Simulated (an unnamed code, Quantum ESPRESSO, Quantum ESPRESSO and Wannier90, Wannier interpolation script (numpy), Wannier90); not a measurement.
# Spin Hall response of AgPt

Wanted: a Wannier model of AgPt with spin–orbit coupling and its spin Hall conductivity.

Calculated with Quantum ESPRESSO and Wannier90; PBE, plane waves, spinors with spin–orbit coupling; Wannier interpolation.

**1. The structure**

The structure is hexagonal, space group P-6m2 (No. 187). Conventional cell: a = 2.783 Å, b = 2.783 Å, c = 4.795 Å, α = 90.00°, β = 90.00°, γ = 120.00°. Nearest to Ag lie 6 Ag at 2.78 Å and 6 Pt at 2.89 Å. Nearest to Pt lie 6 Pt at 2.78 Å and 6 Ag at 2.89 Å. Farther neighbours are not listed.

The cell is taken from the Materials Project. The cell comes from a database of computed structures and need not be a phase that has been made.

**2. SCF on spinors**

Without spin–orbit coupling the spin Hall conductivity of a non-magnetic crystal vanishes, so the run uses two-component states. It also sets the energy scale for the windows of the Wannier step.

Contents of scf.in:

```
&control
  calculation = 'scf', prefix = 'w', outdir = './tmp', pseudo_dir = './pseudo'
/
&system
  ibrav = 0, nat = 2, ntyp = 2
  ecutwfc = 71
  occupations = 'smearing', smearing = 'fd', degauss = 0.003675
  nbnd = 55
  noncolin = .true., lspinorb = .true.
/
&electrons
  conv_thr = 1e-09, mixing_beta = 0.4, mixing_mode = 'plain', electron_maxstep = 100
/
CELL_PARAMETERS angstrom
 2.78304681 0.00000000 0.00000000
 -1.39152340 2.41018923 0.00000000
 0.00000000 0.00000000 4.79510668
ATOMIC_SPECIES
 Ag 1.0 Ag.upf
 Pt 1.0 Pt.upf
ATOMIC_POSITIONS crystal
 Ag 0.00000000 0.00000000 0.50000000
 Pt 0.66666667 0.33333333 0.00000000
K_POINTS automatic
 9 9 5 0 0 0
```

The run is started by

```bash
> OMP_NUM_THREADS=1 mpirun -n 4 pw.x -nk 4 -in scf.in > scf.out
```

Output:

```text
[excerpt: banner, timings and solver notes left out]
Program PWSCF v.7.5 starts
     bravais-lattice index     =            0
     lattice parameter (alat)  =       5.2592  a.u.
     unit-cell volume          =     217.0534 (a.u.)^3
     number of atoms/cell      =            2
     number of atomic types    =            2
     number of electrons       =        37.00
     number of Kohn-Sham states=           55
     kinetic-energy cutoff     =      71.0000  Ry
     charge density cutoff     =     284.0000  Ry
     scf convergence threshold =      1.0E-09
     mixing beta               =       0.4000
     number of iterations used =            8  plain     mixing
     Exchange-correlation= PBE
                           (   1   4   3   4   0   0   0)
     Non magnetic calculation with spin-orbit
     celldm(1)=   5.259196  celldm(2)=   0.000000  celldm(3)=   0.000000
     celldm(4)=   0.000000  celldm(5)=   0.000000  celldm(6)=   0.000000
     crystal axes: (cart. coord. in units of alat)
               a(1) = (   1.000000   0.000000   0.000000 )
               a(2) = (  -0.500000   0.866025   0.000000 )
               a(3) = (   0.000000   0.000000   1.722970 )
     reciprocal axes: (cart. coord. in units 2 pi/alat)
               b(1) = (  1.000000  0.577350 -0.000000 )
               b(2) = (  0.000000  1.154701  0.000000 )
               b(3) = (  0.000000 -0.000000  0.580393 )
     PseudoPot. # 1 for Ag read from file:
     ./pseudo/Ag.upf
     Pseudo is Norm-conserving + core correction, Zval = 19.0
     Generated using ONCVPSP code by D. R. Hamann
     PseudoPot. # 2 for Pt read from file:
     ./pseudo/Pt.upf
     Pseudo is Norm-conserving + core correction, Zval = 18.0
     Generated using ONCVPSP code by D. R. Hamann
     atomic species   valence    mass     pseudopotential
     Ag               19.00     1.00000     Ag( 1.00)
     Pt               18.00     1.00000     Pt( 1.00)
     12 Sym. Ops. (no inversion) found
   Cartesian axes
     site n.     atom                  positions (alat units)
         1        Ag     tau(   1) = (   0.0000000   0.0000000   0.8614851  )
         2        Pt     tau(   2) = (   0.5000000   0.2886751   0.0000000  )
     number of k points=    36  Fermi-Dirac smearing, width (Ry)=  0.0037
                       cart. coord. in units 2pi/alat
        k(    1) = (   0.0000000   0.0000000   0.0000000), wk =   0.0024691
        k(    2) = (   0.0000000   0.0000000   0.1160786), wk =   0.0049383
[... cut ...]
   -33.6892 -33.6885 -33.6098 -33.6096 -28.3830 -28.3814 -28.1333 -28.1327
    14.4187  14.4207  14.7778  15.0001  15.0845  15.1012  15.1123  15.3107
    15.3791  15.4947  16.3153  16.4515  17.2454  17.2630  17.6415  17.9332
    18.1535  18.5331  18.7795  18.8110  23.9205  23.9671  24.7780  24.8479
    24.9765  25.0259  30.0311  30.5668  30.6897  30.9259  31.0522  31.6122
    32.2287  32.3503  32.5696  32.6695  33.9075  34.0661  43.6556
          k = 0.3333 0.5774 0.1161 (  2196 PWs)   bands (ev):
   -77.8621 -77.8621 -71.6809 -71.6809 -43.1785 -43.1783 -38.7367 -38.7364
   -33.6894 -33.6886 -33.6098 -33.6097 -28.3828 -28.3817 -28.1330 -28.1324
    14.5637  14.5706  14.7337  14.7473  15.0236  15.0597  15.1209  15.3891
    15.4298  15.4580  16.3598  16.4933  17.0253  17.1475  17.7762  17.9347
    18.1058  18.2252  18.9652  18.9714  24.0657  24.1190  25.2757  25.3482
    25.3649  25.3725  28.1096  28.1800  29.8015  29.8938  30.0298  30.4342
    33.7588  34.0059  34.6466  34.9403  35.1135  35.2519  42.5109
          k = 0.3333 0.5774 0.2322 (  2190 PWs)   bands (ev):
   -77.8621 -77.8621 -71.6809 -71.6809 -43.1786 -43.1782 -38.7368 -38.7364
   -33.6896 -33.6886 -33.6101 -33.6095 -28.3820 -28.3817 -28.1327 -28.1320
    14.5293  14.6506  14.8584  14.8633  14.9119  15.0317  15.1065  15.3550
    15.3650  15.5958  16.2261  16.7530  16.8395  16.8819  17.5380  17.5482
    18.0132  18.3409  19.2894  19.3148  24.5687  24.6597  25.9597  26.1636
    26.2816  26.2905  26.6057  26.6606  28.1526  28.2970  28.3084  28.7232
    36.1608  36.5899  36.8988  37.0973  37.4278  37.4757  40.0959
     the Fermi energy is    20.0128 ev
!    total energy              =    -571.63988659 Ry
     estimated scf accuracy    <          8.9E-12 Ry
     smearing contrib. (-TS)   =      -0.00030801 Ry
     internal energy E=F+TS    =    -571.63957858 Ry
     The total energy is F=E-TS. E is the sum of the following terms:
     one-electron contribution =    -172.31228762 Ry
     hartree contribution      =     109.11591825 Ry
     xc contribution           =     -94.04777963 Ry
     ewald contribution        =    -414.39542959 Ry
     convergence has been achieved in  11 iterations
     XML data file, charge density, pseudopotentials, collected wavefunctions
     Called by init_run:
     Called by electrons:
     Called by c_bands:
     Called by *egterg:
     Called by h_psi:
                                        0.00s GPU  (     371 calls)
     General routines
     Parallel routines
=------------------------------------------------------------------------------=
   JOB DONE.
=------------------------------------------------------------------------------=
=------------------------------------------------------------------------------=
   JOB DONE.
=------------------------------------------------------------------------------=
```

Elapsed: 45 s, on 4 MPI ranks of Arm Neoverse V1, shared host.

Read from the output:

```
Fermi energy : 20.01 eV
```

The run, held to time reversal, converged; its Fermi energy lies at 20.01 eV on this program's zero.

**3. States along a path**

A path that lies mostly off the mesh serves as the test of the interpolation.

Contents of bands.in:

```
&control
  calculation = 'bands', prefix = 'w', outdir = './tmp', pseudo_dir = './pseudo', verbosity = 'low'
/
&system
  ibrav = 0, nat = 2, ntyp = 2
  ecutwfc = 71
  occupations = 'smearing', smearing = 'fd', degauss = 0.003675
  nbnd = 55
  noncolin = .true., lspinorb = .true.
/
&electrons
  conv_thr = 1e-09, mixing_beta = 0.4, mixing_mode = 'plain', electron_maxstep = 100, diago_full_acc = .true.
/
CELL_PARAMETERS angstrom
 2.78304681 0.00000000 0.00000000
 -1.39152340 2.41018923 0.00000000
 0.00000000 0.00000000 4.79510668
ATOMIC_SPECIES
 Ag 1.0 Ag.upf
 Pt 1.0 Pt.upf
ATOMIC_POSITIONS crystal
 Ag 0.00000000 0.00000000 0.50000000
 Pt 0.66666667 0.33333333 0.00000000
K_POINTS crystal_b
6
 0.00000000 0.00000000 0.00000000 10
 0.50000000 0.00000000 0.00000000 10
 0.33333333 0.33333333 0.00000000 10
 0.00000000 0.00000000 0.00000000 10
 0.00000000 0.00000000 0.50000000 10
 0.50000000 0.00000000 0.50000000 10
```

The run is started by

```bash
> OMP_NUM_THREADS=1 mpirun -n 4 pw.x -nk 4 -in bands.in > bands.out
```

Output:

```text
[excerpt: banner, timings and solver notes left out]
[banner, memory and clock lines left out]
     bravais-lattice index     =            0
     lattice parameter (alat)  =       5.2592  a.u.
     unit-cell volume          =     217.0534 (a.u.)^3
     number of atoms/cell      =            2
     number of atomic types    =            2
     number of electrons       =        37.00
     number of Kohn-Sham states=           55
     kinetic-energy cutoff     =      71.0000  Ry
     charge density cutoff     =     284.0000  Ry
     Exchange-correlation= PBE
[...]
-77.8647 -77.8647 -71.6833 -71.6833 -43.1702 -43.1702 -38.7297 -38.7297
   -33.6952 -33.6952 -33.5827 -33.5827 -28.3822 -28.3822 -28.0883 -28.0883
    13.5938  13.5938  13.7338  13.7338  14.5810  14.5810  14.7526  14.7526
    16.3674  16.3674  17.5132  17.5132  17.7142  17.7142  18.3255  18.3255
    19.1322  19.1322  20.5554  20.5554  21.0801  21.0801  21.5341  21.5341
    25.8576  25.8576  26.3713  26.3713  33.5802  33.5802  34.2462  34.2462
    35.1452  35.1452  35.4717  35.4717  38.1414  38.1414  39.0196
     XML data file, pseudopotentials, collected wavefunctions
                                        0.00s GPU  (     499 calls)
                                        0.00s GPU  (     499 calls)
```

The job ended after 42 s (4 MPI ranks; 2.8 min of CPU time).

**4. Non-self-consistent run**

This interface needs every point of a uniform mesh, without symmetry, and many empty states for the outer window.

Contents of nscf.in:

```
&control
  calculation = 'nscf', prefix = 'w', outdir = './tmp', pseudo_dir = './pseudo', verbosity = 'low'
/
&system
  ibrav = 0, nat = 2, ntyp = 2
  ecutwfc = 71
  occupations = 'smearing', smearing = 'fd', degauss = 0.003675
  nbnd = 90
  noncolin = .true., lspinorb = .true.
  nosym = .true., noinv = .true.
/
&electrons
  conv_thr = 1e-09, mixing_beta = 0.4, mixing_mode = 'plain', electron_maxstep = 100, diago_full_acc = .true.
/
CELL_PARAMETERS angstrom
 2.78304681 0.00000000 0.00000000
 -1.39152340 2.41018923 0.00000000
 0.00000000 0.00000000 4.79510668
ATOMIC_SPECIES
 Ag 1.0 Ag.upf
 Pt 1.0 Pt.upf
ATOMIC_POSITIONS crystal
 Ag 0.00000000 0.00000000 0.50000000
 Pt 0.66666667 0.33333333 0.00000000
K_POINTS crystal
108
 0.0000000000 0.0000000000 0.0000000000 0.00925926
 0.0000000000 0.0000000000 0.3333333333 0.00925926
 0.0000000000 0.0000000000 0.6666666667 0.00925926
 ... (the rest of the uniform mesh)
```

The run is started by

```bash
> OMP_NUM_THREADS=1 mpirun -n 4 pw.x -nk 4 -in nscf.in > nscf.out
```

Output:

```text
[excerpt: banner, timings and solver notes left out]
[banner, memory and clock lines left out]
     bravais-lattice index     =            0
     lattice parameter (alat)  =       5.2592  a.u.
     unit-cell volume          =     217.0534 (a.u.)^3
     number of atoms/cell      =            2
     number of atomic types    =            2
     number of electrons       =        37.00
     number of Kohn-Sham states=           90
     kinetic-energy cutoff     =      71.0000  Ry
     charge density cutoff     =     284.0000  Ry
[...]
Dense  grid:    17563 G-vectors     FFT dimensions: (  30,  30,  50)
     The potential is recalculated from file :
     ./tmp/w.save/charge-density
     Starting wfcs are   40 randomized atomic wfcs +   50 random wfcs
     Band Structure Calculation
     End of band structure calculation
     Number of k-points >= 100: set verbosity='high' to print the bands.
     the Fermi energy is    19.9354 ev
     (compare with:    20.0128 eV, computed in scf)
     XML data file, pseudopotentials, collected wavefunctions
                                        0.00s GPU  (    1035 calls)
                                        0.00s GPU  (    1035 calls)
```

Run time: 3 min. Hardware: 4 MPI ranks; 12 min of CPU time.

**5. Overlaps, projections and spin matrices**

Overlaps between neighbouring points give spreads and the position operator; the spin matrices serve the spin current.

Contents of pw2wan.in:

```
&inputpp
  outdir = './tmp', prefix = 'w', seedname = 'w'
  write_mmn = .true., write_amn = .true., write_spn = .true., spn_formatted = .true.
/
```

The run is started by

```bash
> OMP_NUM_THREADS=1 mpirun -n 4 pw2wannier90.x -in pw2wan.in > pw2wannier90.out
```

Output:

```text
[excerpt: banner, timings and solver notes left out]
[banner, memory and clock lines left out]
     Reading nscf_save data
     ./tmp/w.save/
     IMPORTANT: XC functional enforced from input :
     Exchange-correlation= PBE
                           (   1   4   3   4   0   0   0)
     Any further DFT definition will be discarded
     Please, verify this is what you really want
     Reading collected, re-writing distributed wavefunctions
      Spin CASE ( non-collinear )
  Wannier mode is: standalone
  -----------------
  *** Reading nnkp
  -----------------
[...]
0.000000    0.000000    0.861485  1  1  1    1.000000
[... cut ...]
  *** Compute  A projections
  Number of local k points =      108
  AMN calculated
  ---------------
  *** Compute  M
  ---------------
  Number of local k points =      108
  MMN calculated
  ------------------
  *** Compute  Spin
  ------------------
  Number of local k points =      108
  SPIN calculated
  *** Orbital terms are not computed
  *** SHC terms are not computed
  ----------------
  *** Write bands
  ----------------
  *** Plot info is not printed
  *** Parity info is not printed
  ------------
  *** Stop pp
  ------------
     Internal routines:
     Internal routines:
```

Elapsed: 42 s, on 4 MPI ranks.

**6. Wannier90**

The subspace is chosen for smoothness across the zone with the frozen states kept; with no localisation steps the functions are the projections of the trial orbitals on that subspace.

Contents of w.win:

```
num_wann = 36
num_bands = 74
exclude_bands = 1-16
dis_win_max = 60.57
dis_froz_max = 23.01
dis_num_iter = 100
dis_conv_tol = 1e-7
dis_mix_ratio = 0.8
num_iter = 0
conv_tol = 1e-6
conv_window = 4
num_print_cycles = 50
guiding_centres = true
spinors = true
spn_formatted = true
write_u_matrices = true
begin projections
f=0.000000,0.000000,0.500000:s;p;d
f=0.666667,0.333333,0.000000:s;p;d
end projections
begin unit_cell_cart
ang
 2.78304681 0.00000000 0.00000000
 -1.39152340 2.41018923 0.00000000
 0.00000000 0.00000000 4.79510668
end unit_cell_cart
begin atoms_frac
Ag 0.00000000 0.00000000 0.50000000
Pt 0.66666667 0.33333333 0.00000000
end atoms_frac
mp_grid = 6 6 3
begin kpoints
 0.0000000000 0.0000000000 0.0000000000
 0.0000000000 0.0000000000 0.3333333333
 0.0000000000 0.0000000000 0.6666666667
 ... (the rest of the uniform mesh)
end kpoints
```

The run is started by

```bash
> OMP_NUM_THREADS=1 mpirun -n 4 wannier90.x w > wannier90.out
```

Output:

```text
[excerpt: banners, tables of k-points and intermediate centres left out]
                                    SYSTEM
                                    ------
                              Lattice Vectors (Ang)
                    a_1     2.783047   0.000000   0.000000
                    a_2    -1.391523   2.410189   0.000000
                    a_3     0.000000   0.000000   4.795107
                   Unit Cell Volume:      32.16399  (Ang^3)
                        Reciprocal-Space Vectors (Ang^-1)
                    b_1     2.257664   1.303463  -0.000000
                    b_2     0.000000   2.606926   0.000000
                    b_3     0.000000  -0.000000   1.310333
 *----------------------------------------------------------------------------*
 |   Site       Fractional Coordinate          Cartesian Coordinate (Ang)     |
 +----------------------------------------------------------------------------+
 | ag   1   0.00000   0.00000   0.50000   |    0.00000   0.00000   2.39755    |
 | pt   1   0.66667   0.33333   0.00000   |    1.39152   0.80340   0.00000    |
 *----------------------------------------------------------------------------*
                                ------------
                                K-POINT GRID
[... cut ...]
  WF centre and spread   18  (  0.000000, -0.001404,  2.397553 )     0.65499454
  WF centre and spread   19  (  1.391521,  0.803398,  0.000000 )     1.92714335
  WF centre and spread   20  (  1.391521,  0.803398, -0.000000 )     1.92714335
  WF centre and spread   21  (  1.391530,  0.803392, -0.000000 )     2.05470778
  WF centre and spread   22  (  1.391530,  0.803392,  0.000000 )     2.05470778
  WF centre and spread   23  (  1.391532,  0.818236,  0.000000 )     2.12552384
  WF centre and spread   24  (  1.391532,  0.818236, -0.000000 )     2.12552384
  WF centre and spread   25  (  1.391529,  0.787615,  0.000000 )     2.12556504
  WF centre and spread   26  (  1.391529,  0.787615, -0.000000 )     2.12556504
  WF centre and spread   27  (  1.391523,  0.803397, -0.000000 )     0.82680373
  WF centre and spread   28  (  1.391523,  0.803397,  0.000000 )     0.82680373
  WF centre and spread   29  (  1.391517,  0.809286,  0.000000 )     0.87147590
  WF centre and spread   30  (  1.391517,  0.809286,  0.000000 )     0.87147590
  WF centre and spread   31  (  1.391524,  0.797436,  0.000000 )     0.87147586
  WF centre and spread   32  (  1.391524,  0.797436,  0.000000 )     0.87147586
  WF centre and spread   33  (  1.391519,  0.803610, -0.000000 )     0.82721025
  WF centre and spread   34  (  1.391519,  0.803610, -0.000000 )     0.82721025
  WF centre and spread   35  (  1.391517,  0.803189,  0.000000 )     0.82721053
  WF centre and spread   36  (  1.391517,  0.803189,  0.000000 )     0.82721053
  Sum of centres and spreads ( 25.047425, 14.467076, 43.155960 )    46.77287601
         Spreads (Ang^2)       Omega I      =    26.892818637
        ================       Omega D      =     0.028847973
                               Omega OD     =    19.851209248
    Final Spread (Ang^2)       Omega Total  =    46.772875858
 Writing checkpoint file w.chk... done
 *---------------------------------------------------------------------------*
 |                               PLOTTING                                    |
 *---------------------------------------------------------------------------*
 *===========================================================================*
 *===========================================================================*
 All done: wannier90 exiting
```

Wannier90's subspace iteration was stopped at its cap, which is common practice; the check of the interpolation is the first test of the model.

Numbers from this step:

- gauge-invariant spread: 26.89 Å²
- diagonal spread: 0.02885 Å²
- off-diagonal spread: 19.85 Å²
- total spread: 46.77 Å²

[end of part 1 of 3]

[Logs and program files are shortened in this print: banners, set-up blocks, solver, clock and traceback lines can be left out without a mark of their own.]

[Logs are printed without paths, hosts, clocks, repeated set-up lines and the standing remarks that a program may print on its own settings, such as how far it seeks lower states.]

[Hosts, paths, dates, database ids (printed as entryN), source tags and the programs' standing remarks are cut or masked in the printed files.]

[Where a cell is said to come from a database of computed structures, the database is the Materials Project.]

[Lattice constants of own cells that a recipe calls measured were typed without a cited source.]
